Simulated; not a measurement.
# Ag (Fm-3m) as a conductor: channels at the Fermi level

Wanted: the ballistic conductance of Ag (Fm-3m) along low-index directions, as a figure of merit for narrow wires.

Calculated with an electronic-structure code; plane-wave DFT, PBE, fully relativistic PAW files, spin-orbit coupling; ballistic transport by layer matching (Landauer), zero bias.

This is a report of a sequence of runs, with most program output left out.

### 1. Starting point

It takes space group Fm-3m (No. 225, cubic). The conventional cell has a = 4.085 Å, b = 4.085 Å, c = 4.085 Å, α = 90.00°, β = 90.00°, γ = 90.00°. Nearest to Ag lie 12 Ag at 2.89 Å.

### 2. The bulk crystal

A single point of the primitive cell comes first: the pressure and the density of states show where the cell and the Fermi level stand.

The input, input.yaml:

```yaml
crystal:
  lattice:
    - [0.0, 2.04275, 2.04275]
    - [2.04275, 0.0, 2.04275]
    - [2.04275, 2.04275, 0.0]
  atoms:
    - { symbol: Ag, position: [0.0, 0.0, 0.0] }
hamiltonian:
  xc: pbe
  pseudopotentials: { kind: paw_fr }
scf:
  occupations: { method: fermi_dirac, width: 0.1 }
magnetization:
  noncollinear: true
  spin_orbit: true
kpoints:
  mp_grid: { grid: [17, 17, 17] }
output:
  dos: { projected: false, e_range: [-8, 6], de: 0.05 }
  forces: true
  stress: true
  write_potential: true
  write_density: true
  volumetric_format: npy
  elf: true
```

The run is started by

```sh
$ dft run input.yaml --threads 2 --pin off --max-ram 4096MiB --backend cpu --events-out ev --progress --plain --runs-dir out
```

Wall time 16 s (2 threads of Arm Neoverse N1, shared host); peak memory 0.41 GiB; 29 s of CPU time.

This step gave:

* free energy: -7592.8970 eV
* energy at zero smearing: -7592.8915 eV
* Fermi energy: 17.46 eV
* pressure: 4.564 GPa

The density of states has structure finer than the step of the table below, so its rows give means over 0.5 eV, whole bins alone (the curve runs from -8 to 6 eV). Peaks (eV: height): -6.00: 4.40, -5.30: 3.33, -4.80: 3.77, -4.55: 4.74, -4.15: 3.42, -3.95: 3.56, -3.05: 4.73.

Cut short of the highest computed levels, where the bands run out. The density of states by energy, zero at the Fermi level; means over each step:

```csv
energy (eV),density of states (states/eV a cell)
-7.5,0.0569
-7.0,0.111
-6.5,0.763
-6.0,3.22
-5.5,2.52
-5.0,2.54
-4.5,2.86
-4.0,3.12
-3.5,2.72
-3.0,2.74
-2.5,0.255
-2.0,0.225
-1.5,0.229
-1.0,0.240
-0.5,0.264
0.0,0.272
0.5,0.267
1.0,0.266
1.5,0.269
2.0,0.251
2.5,0.230
3.0,0.198
3.5,0.192
4.0,0.342
4.5,0.303
5.0,0.310
5.5,0.302
```

ELF in the ac plane of the conventional cell at fractional y = 0.000, with atoms of Ag within 0.2 Å of it. It is the smooth field of the valence electrons, not physical close to the nuclei.

Values, 14 rows by 14 columns, each cell a mean:
```
0.76 0.65 0.48 0.29 0.18 0.16 0.16 0.16 0.16 0.17 0.22 0.38 0.57 0.72
0.59 0.52 0.38 0.23 0.17 0.17 0.16 0.16 0.17 0.17 0.19 0.29 0.45 0.57
0.40 0.34 0.24 0.18 0.17 0.17 0.18 0.18 0.18 0.17 0.17 0.21 0.29 0.38
0.22 0.20 0.17 0.17 0.18 0.23 0.29 0.31 0.27 0.21 0.17 0.17 0.19 0.22
0.17 0.17 0.17 0.17 0.24 0.38 0.48 0.51 0.44 0.32 0.21 0.17 0.17 0.17
0.16 0.16 0.17 0.20 0.34 0.52 0.65 0.69 0.60 0.44 0.27 0.18 0.17 0.16
0.16 0.16 0.17 0.22 0.40 0.59 0.76 0.82 0.69 0.51 0.31 0.18 0.16 0.16
0.16 0.16 0.17 0.22 0.38 0.57 0.72 0.76 0.65 0.48 0.29 0.18 0.16 0.16
0.16 0.17 0.17 0.19 0.29 0.45 0.57 0.59 0.52 0.38 0.23 0.17 0.17 0.16
0.18 0.18 0.17 0.17 0.21 0.29 0.38 0.40 0.34 0.24 0.18 0.17 0.17 0.18
0.31 0.27 0.21 0.17 0.17 0.19 0.22 0.22 0.20 0.17 0.17 0.18 0.23 0.29
0.51 0.44 0.32 0.21 0.17 0.17 0.17 0.17 0.17 0.17 0.17 0.24 0.38 0.48
0.69 0.60 0.44 0.27 0.18 0.17 0.16 0.16 0.16 0.17 0.20 0.34 0.52 0.65
0.82 0.69 0.51 0.31 0.18 0.16 0.16 0.16 0.16 0.17 0.22 0.40 0.59 0.76
```
Columns run along a (4.1 Å), rows up along c (4.1 Å), edges of the conventional cell, whose origin can differ from the input's. Atoms in or near the plane, at fractional coordinates: Ag at (0.00, 0.00), Ag at (0.50, 0.50).

Electrostatic potential energy in the ac plane of the conventional cell at fractional y = 0.000, with atoms of Ag within 0.2 Å of it. With pseudopotentials it is smooth inside the atoms' cores, unlike the true potential.

Ten even steps from '_' (-24 eV) to '@' (20 eV), each cell a mean:
```
____--**@@@@@@@@@@@@%%++..__
..::++##@@@@@@@@@@@@%%**--..
==++##%%@@@@@@@@@@@@@@%%**++
%%%%@@@@%%##****##%%@@@@%%%%
@@@@@@@@##++--::--**%%@@@@@@
@@@@@@%%++::____..--##@@@@@@
@@@@@@%%==..______::**@@@@@@
@@@@@@%%++..______--**@@@@@@
@@@@@@%%**--....::++##@@@@@@
@@@@@@@@%%**++==++##%%@@@@@@
**##%%@@@@%%%%%%%%@@@@%%##**
::--**%%@@@@@@@@@@@@@@##++--
__..--##@@@@@@@@@@@@%%++::__
____::**@@@@@@@@@@@@%%==..__
```
Columns run along a (4.1 Å; values clipped at the 3rd and 97th percentile), rows up along c (4.1 Å), edges of the conventional cell, whose origin can differ from the input's. Atoms in or near the plane, at fractional coordinates: Ag at (0.00, 0.00), Ag at (0.50, 0.50).

Valence density in the ac plane of the conventional cell at fractional y = 0.000, with atoms of Ag within 0.2 Å of it. It is the smooth field of the valence electrons, not physical close to the nuclei.

Ten even steps from '_' (0 e/Å³) to '@' (19 e/Å³), each cell a mean:
```
%%++..__________________--##
==::____________________..--
..__________________________
____________________________
____________..::..__________
__________::++**==..________
________..==%%@@**::________
__________--##%%++..________
__________..--==::__________
______________..____________
____________________________
::..______________________..
**==..__________________::++
@@**::________________..==%%
```
Columns run along a (4.1 Å), rows up along c (4.1 Å), edges of the conventional cell, whose origin can differ from the input's. Atoms in or near the plane, at fractional coordinates: Ag at (0.00, 0.00), Ag at (0.50, 0.50).

The pressure of 4.6 GPa shows that this functional would expand the cell, by an amount that the stiffness sets; the lattice is kept as given.

### 3. Current along the normal of (100)

The cell is set up so that its first two vectors span the (100) plane. A perfect crystal passes every channel, so the count of right-moving states at the Fermi level is the result. The mesh across the current, 26×26, is finer than the density's, because channels open and close sharply across the zone. Energies from -0.27 to 0.27 eV in steps of 0.036 eV cover the slope of the Fermi function at 300 K, so the program can form a conductance.

System of this step: Ag. The structure is cubic, space group Fm-3m (No. 225). The conventional cell has a = 4.085 Å, b = 4.085 Å, c = 4.085 Å, α = 90.00°, β = 90.00°, γ = 90.00°. Nearest to Ag lie 12 Ag at 2.89 Å. built on the (1 0 0) plane.

input.yaml, the sections that differ from step 2:

```yaml
crystal:
  lattice:
    - [2.8888847545, 0.0, 0.0]
    - [0.0, 2.8888847545, 0.0]
    - [0.0, 0.0, 4.0855]
  atoms:
    - { symbol: Ag, position: [0.0, 0.0, 0.0] }
    - { symbol: Ag, position: [0.5, 0.5, 0.5] }
kpoints:
  mp_grid: { grid: [14, 14, 10] }
output:
  transmission:
    leads: [[0, 0]]
    kmesh: [26, 26]
    e_range: [-0.27, 0.27]
    de: 0.036
# hamiltonian, scf, magnetization: as in step 2
```

Run time: 10 min. Hardware: 2 threads; peak memory 0.68 GiB; 17 min of CPU time.

Numbers from this step:

- free energy: -15185.7984 eV
- energy at zero smearing: -15185.7899 eV
- Fermi energy: 17.39 eV
- cell area: 8.346 Å²
- ballistic conductance of the lead: 8.50e14 S/m²
- estimated errors of the lead's conductance: 0, 4.8, 0.2 % (band edges, k-mesh, distance from neutral)
- lead conductance per cell: 0.9152 G₀

Both spins together. Table of open channels, zone mean, lead by energy, zero at the Fermi level:

```csv
energy (eV),"open channels, zone mean, lead"
-0.270,1.75
-0.234,1.83
-0.198,1.83
-0.162,1.83
-0.126,1.83
-0.090,1.85
-0.054,1.83
-0.018,1.83
0.018,1.83
0.054,1.83
0.090,1.85
0.126,1.87
0.162,1.87
0.198,1.87
0.234,1.92
0.270,1.90
```

Open channels over k1 and k2. At -0.0180 eV from the Fermi level (the log's summary may quote the solved energy on the other side of it), spin spinor.

Values, 12 rows by 16 columns, each cell a mean:
```
0.00 0.26 1.08 1.93 2.00 2.00 2.00 2.00 2.00 2.00 2.00 2.00 2.00 1.57 0.86 0.06
0.12 1.61 2.00 2.00 2.00 2.00 2.00 2.00 2.00 2.00 2.00 2.00 2.00 2.00 2.00 0.96
0.77 2.00 2.00 2.00 2.00 2.00 2.00 2.00 2.00 2.00 2.00 2.00 2.00 2.00 2.00 2.00
2.66 2.00 2.00 2.00 2.00 2.00 2.00 2.00 2.00 2.00 2.00 2.00 2.00 2.00 2.00 2.00
2.28 2.00 2.00 2.00 2.00 2.00 2.00 2.00 2.00 2.00 2.00 2.00 2.00 2.00 2.00 2.00
0.77 2.00 2.00 2.00 2.00 2.00 2.00 2.00 2.00 2.00 2.00 2.00 2.00 2.00 2.00 2.00
0.96 2.00 2.00 2.00 2.00 2.00 2.00 2.00 2.00 2.00 2.00 2.00 2.00 2.00 2.00 2.00
3.23 2.00 2.00 2.00 2.00 2.00 2.00 2.00 2.00 2.00 2.00 2.00 2.00 2.00 2.00 2.00
1.53 2.00 2.00 2.00 2.00 2.00 2.00 2.00 2.00 2.00 2.00 2.00 2.00 2.00 2.00 2.00
0.53 1.86 2.00 2.00 2.00 2.00 2.00 2.00 2.00 2.00 2.00 2.00 2.00 2.00 2.00 1.62
0.00 1.07 2.00 2.00 2.00 2.00 2.00 2.00 2.00 2.00 2.00 2.00 2.00 2.00 1.82 0.47
0.00 0.02 0.15 1.01 1.22 2.92 2.50 1.08 1.08 1.36 2.92 2.36 1.08 0.65 0.12 0.00
```
Columns: k1 (b1) from -0.5 to 0.462; rows upwards: k2 (b2) from -0.5 to 0.462.

Spin spinor, k parallel (0, 0); listed up to 1.5 Å⁻¹. Table of Im kz of the slowest decaying states by energy, zero at the Fermi level:

```csv
energy (eV),decay 1 (Å⁻¹),decay 2 (Å⁻¹),decay 3 (Å⁻¹),decay 4 (Å⁻¹)
-0.270,0.681,0.703,1.07,1.13
-0.234,0.684,0.705,1.07,1.14
-0.198,0.687,0.707,1.08,1.15
-0.162,0.690,0.709,1.08,1.15
-0.126,0.692,0.711,1.08,1.16
-0.090,0.695,0.713,1.08,1.17
-0.054,0.697,0.715,1.08,1.18
-0.018,0.699,0.717,1.08,1.19
0.018,0.702,0.719,1.09,1.20
0.054,0.704,0.721,1.09,1.21
0.090,0.706,0.723,1.09,1.22
0.126,0.709,0.725,1.09,1.23
0.162,0.711,0.726,1.09,1.24
0.198,0.713,0.728,1.09,1.26
0.234,0.715,0.730,1.09,1.27
0.270,0.717,0.731,1.10,1.30
```

Slowest decay crystal 0 over k1 and k2. At -0.0180 eV from the Fermi level (the log's summary may quote the solved energy on the other side of it), spin spinor.

Ten even steps from '0' (0.000) to '9' (0.372):
```
77642000000000000000002467
76300000000000000000000036
74000000000000000000000004
72000000000000000000000002
60000000000000000000000000
50000000000000000000000000
30000000000000000000000000
00000000000000000000000000
00000000000000000000000000
00000000000000000000000000
20000000000000000000000000
80000000000000000000000000
90000000000000000000000000
80000000000000000000000000
20000000000000000000000000
00000000000000000000000000
00000000000000000000000000
00000000000000000000000000
30000000000000000000000000
50000000000000000000000000
60000000000000000000000000
72000000000000000000000002
74000000000000000000000004
76300000000000000000000036
77642000000000000000002467
77777653000289820003567777
```
Columns: k1 (b1) from -0.5 to 0.462; rows upwards: k2 (b2) from -0.5 to 0.462.

The program's largest error estimate for it is 4.8 %, from the k-mesh.

By hand: G/A = G0 N/A = 7.748×10⁻⁵ S × 0.9152 / 8.346×10⁻²⁰ m² = 0.850×10¹⁵ S/m², with N the thermal mean of the channels per spin.

### 4. Current along the normal of (110)

The cell is set up so that its first two vectors span the (110) plane. A perfect crystal passes every channel, so the count of right-moving states at the Fermi level is the result.

This run holds the same structure in another cell (b 2.889 → 4.085 Å, c 4.085 → 2.889 Å).

input.yaml, the sections that differ from step 3:

```yaml
crystal:
  lattice:
    - [2.8888847545, 0.0, 0.0]
    - [0.0, 4.0855, 0.0]
    - [0.0, 0.0, 2.8888847545]
  atoms:
    - { symbol: Ag, position: [0.0, 0.0, 0.0] }
    - { symbol: Ag, position: [0.5, 0.5, 0.5] }
kpoints:
  mp_grid: { grid: [14, 10, 14] }
output:
  transmission:
    leads: [[0, 0]]
    kmesh: [26, 18]
    e_range: [-0.27, 0.27]
    de: 0.036
# hamiltonian, scf, magnetization: as in step 3
```

The job ended after 24 min (2 threads; peak memory 0.68 GiB).

This step gave:

| Item | Value |
| --- | --- |
| cell area | 11.80 Å² |
| ballistic conductance of the lead | 9.02e14 S/m² |
| estimated errors of the lead's conductance | 0, 4.7, 0.3 % (band edges, k-mesh, distance from neutral) |
| lead conductance per cell | 1.375 G₀ |

Both spins together. Open channels, zone mean, lead against energy, zero at the Fermi level:

```csv
energy (eV),"open channels, zone mean, lead"
-0.270,2.73
-0.234,2.73
-0.198,2.73
-0.162,2.73
-0.126,2.70
-0.090,2.71
-0.054,2.71
-0.018,2.75
0.018,2.76
0.054,2.76
0.090,2.77
0.126,2.74
0.162,2.77
0.198,2.79
0.234,2.83
0.270,2.88
```

Open channels over k1 and k2. At -0.0180 eV from the Fermi level (the log's summary may quote the solved energy on the other side of it), spin spinor.

Values, 12 rows by 16 columns, each cell a mean:
```
3.74 3.33 3.69 4.00 4.00 4.00 4.00 2.36 1.33 3.38 4.00 4.00 4.00 4.00 3.44 3.33
3.23 2.00 2.36 3.08 4.00 4.00 4.00 4.00 4.00 4.00 4.00 4.00 3.90 2.67 2.10 2.00
3.23 2.00 2.00 2.00 2.10 3.33 3.90 4.00 4.00 4.00 3.64 2.92 2.00 2.00 2.00 2.00
3.23 2.00 2.00 2.00 2.00 2.00 2.56 2.67 2.67 2.67 2.31 2.00 2.00 2.00 2.00 2.00
3.23 2.00 2.00 2.00 2.00 2.00 2.00 2.00 2.00 2.00 2.00 2.00 2.00 2.00 2.00 2.00
3.23 2.00 2.00 2.00 2.00 2.00 2.00 2.00 2.00 2.00 2.00 2.00 2.00 2.00 2.00 2.00
3.23 2.00 2.00 2.00 2.00 2.00 2.00 2.00 2.00 2.00 2.00 2.00 2.00 2.00 2.00 2.00
3.23 2.00 2.00 2.00 2.00 2.00 2.00 2.00 2.00 2.00 2.00 2.00 2.00 2.00 2.00 2.00
3.23 2.00 2.00 2.00 2.05 2.67 3.79 4.00 4.00 4.00 3.28 2.46 2.00 2.00 2.00 2.00
3.23 2.00 2.00 2.41 3.38 4.00 4.00 4.00 4.00 4.00 4.00 3.79 3.23 2.00 2.00 2.00
3.49 2.67 3.38 4.00 4.00 4.00 4.00 3.18 2.67 3.69 4.00 4.00 4.00 4.00 2.87 2.67
4.00 4.00 4.00 4.00 4.00 4.00 3.38 0.51 0.00 1.44 4.00 4.00 4.00 4.00 4.00 4.00
```
Columns: k1 (b1) from -0.5 to 0.462; rows upwards: k2 (b2) from -0.5 to 0.444.

Spin spinor, k parallel (0, 0); listed up to 1.5 Å⁻¹. Im kz of the slowest decaying states against energy, zero at the Fermi level:

```csv
energy (eV),decay 1 (Å⁻¹),decay 2 (Å⁻¹),decay 3 (Å⁻¹),decay 4 (Å⁻¹)
-0.270,0.310,0.736,0.771,0.985
-0.234,0.309,0.738,0.772,0.986
-0.198,0.307,0.740,0.773,0.988
-0.162,0.306,0.742,0.774,0.990
-0.126,0.304,0.744,0.775,0.991
-0.090,0.302,0.746,0.775,0.993
-0.054,0.301,0.748,0.776,0.994
-0.018,0.299,0.749,0.777,0.996
0.018,0.297,0.751,0.778,0.997
0.054,0.295,0.753,0.779,0.999
0.090,0.293,0.754,0.780,1.00
0.126,0.290,0.756,0.781,1.00
0.162,0.288,0.757,0.781,1.00
0.198,0.285,0.759,0.782,1.00
0.234,0.283,0.760,0.783,1.01
0.270,0.280,0.762,0.784,1.01
```

Slowest decay crystal 0 over k1 and k2. At -0.0180 eV from the Fermi level (the log's summary may quote the solved energy on the other side of it), spin spinor.

Values, 12 rows by 16 columns, each cell a mean:
```
0.000 0.000 0.000 0.000 0.000 0.000 0.000 0.034 0.065 0.013 0.000 0.000 0.000 0.000 0.000 0.000
0.000 0.000 0.000 0.000 0.000 0.000 0.000 0.000 0.000 0.000 0.000 0.000 0.000 0.000 0.000 0.000
0.000 0.000 0.000 0.000 0.000 0.000 0.000 0.000 0.000 0.000 0.000 0.000 0.000 0.000 0.000 0.000
0.000 0.000 0.000 0.000 0.000 0.000 0.000 0.000 0.000 0.000 0.000 0.000 0.000 0.000 0.000 0.000
0.000 0.000 0.000 0.000 0.000 0.000 0.000 0.000 0.000 0.000 0.000 0.000 0.000 0.000 0.000 0.000
0.000 0.000 0.000 0.000 0.000 0.000 0.000 0.000 0.000 0.000 0.000 0.000 0.000 0.000 0.000 0.000
0.000 0.000 0.000 0.000 0.000 0.000 0.000 0.000 0.000 0.000 0.000 0.000 0.000 0.000 0.000 0.000
0.000 0.000 0.000 0.000 0.000 0.000 0.000 0.000 0.000 0.000 0.000 0.000 0.000 0.000 0.000 0.000
0.000 0.000 0.000 0.000 0.000 0.000 0.000 0.000 0.000 0.000 0.000 0.000 0.000 0.000 0.000 0.000
0.000 0.000 0.000 0.000 0.000 0.000 0.000 0.000 0.000 0.000 0.000 0.000 0.000 0.000 0.000 0.000
0.000 0.000 0.000 0.000 0.000 0.000 0.000 0.017 0.033 0.006 0.000 0.000 0.000 0.000 0.000 0.000
0.000 0.000 0.000 0.000 0.000 0.000 0.007 0.081 0.124 0.044 0.000 0.000 0.000 0.000 0.000 0.000
```
Columns: k1 (b1) from -0.5 to 0.462; rows upwards: k2 (b2) from -0.5 to 0.444.

The ballistic conductance of the lead is 9.0e14 S/m², 6.2 % over the 8.5e14 S/m² of the last finished run, no more than the error estimates, leads' steps apart, of 4.8 and 4.7 % together.

[end of part 1 of 2]

[Logs are printed without paths, hosts, clocks, repeated set-up lines and the standing remarks that a program may print on its own settings, such as how far it seeks lower states.]

[Hosts, paths, dates, database ids (printed as entryN), source tags and the programs' standing remarks are cut or masked in the printed files.]
